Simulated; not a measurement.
## SrHfO3, mode at q = (-0.5, -0.5, -0.5) of 175.8i cm⁻¹, pattern of space group no. 140: energy from the parent against largest atomic shift, fitted and tested on a withheld row

System: SrHfO3, mode at q = (-0.5, -0.5, -0.5) of 175.8i cm⁻¹, pattern of space group no. 140, 2 Sr, 2 Hf and 6 O in the cell. Cell as run: a = 5.807, b = 5.807, c = 5.807 Å, angles 90.0, 60.0, 60.0°, 10 atoms. From the study “SrHfO3 (Pm-3m): following an unstable mode”.

Method: DFT PBEsol, scalar-relativistic, plane waves, PAW; PAW set soft_1. Settings shared by all rows: cutoff 420 eV. Each path keeps the symmetry of its pattern, so a lower phase may lie along a pattern not tried. Spin-orbit coupling is left out, which can matter for the heavy elements here.

Computed values, one withheld:

| largest atomic shift (Å) | energy from the parent (meV/atom) |
| --- | --- |
| 0 | 0.00 |
| 0.04 | -0.58 |
| 0.08 | -2.28 |
| 0.14 | ? |
| 0.22 | -14.96 |
| 0.32 | -25.81 |
| 0.45 | -31.34 |
| 0.6 | -6.56 |

**Question.** Fit the rows given and predict the energy from the parent at largest atomic shift = 0.14 Å.

**Law.** Measured from the parent, where it is zero, the energy is expanded in even powers of the amplitude, as for a mode whose two signs are alike. In symbols, E = c2 u² + c4 u⁴ + c6 u⁶, with energy from the parent in meV/atom.

**Fit.** Least squares on 6 rows gives c2 = -360.907, c4 = 1103.43 and c6 = -420.939.

```
largest atomic shift (Å)  computed      fit  computed − fit
                    0.04     -0.58   -0.575          -0.005
                    0.08     -2.28   -2.265          -0.015
                    0.22    -14.96  -14.931          -0.029
                    0.32    -25.81  -25.839           0.029
                    0.45    -31.34  -31.332          -0.008
                     0.6     -6.56   -6.561           0.001
```

The quadratic term is negative, so the parent is unstable along this mode; the fit's minimum lies at u = 0.427 Å, 31.7 meV/atom down.

**Prediction.** At largest atomic shift = 0.14 Å the law predicts -6.653 meV/atom. The computed value is -6.69 meV/atom, 0.037 below the prediction (0.6 % of it). The row lies between fitted rows, so this is an interpolation. The miss is 2 times the rms residual of the fit, 0.018.

Measured cost of this study's runs, whether or not they are used above (PBEsol, SrHfO3, cutoff 420 eV), all on 4 threads of Arm Neoverse V1, shared host:

| run | atoms | k-mesh | q-mesh | runs | wall time |
| --- | --- | --- | --- | --- | --- |
| SCF | 5 | 4×4×4 | – | 1 | 0.84 s |
| cell relaxation | 5 | 6×6×6 | – | 1 | 4.5 s |
| cell relaxation | 5 | 8×8×8 | – | 1 | 5.7 s |
| DFPT phonons and Raman tensors | 5 | 8×8×8 | – | 1 | 3.3 min |
| DFPT phonons | 5 | 8×8×8 | 4×4×4 | 3 | 17 to 19 min each |
| SCF | 5 | 8×8×8 | – | 2 | 1.7 to 2.1 s each |
| SCF | 10 | 6×6×6 | – | 8 | 3.4 to 6.4 s each |

[Logs are printed without paths, hosts, clocks, repeated set-up lines and the standing remarks that a program may print on its own settings, such as how far it seeks lower states.]

[Hosts, paths, dates, database ids (printed as entryN), source tags and the programs' standing remarks are cut or masked in the printed files.]
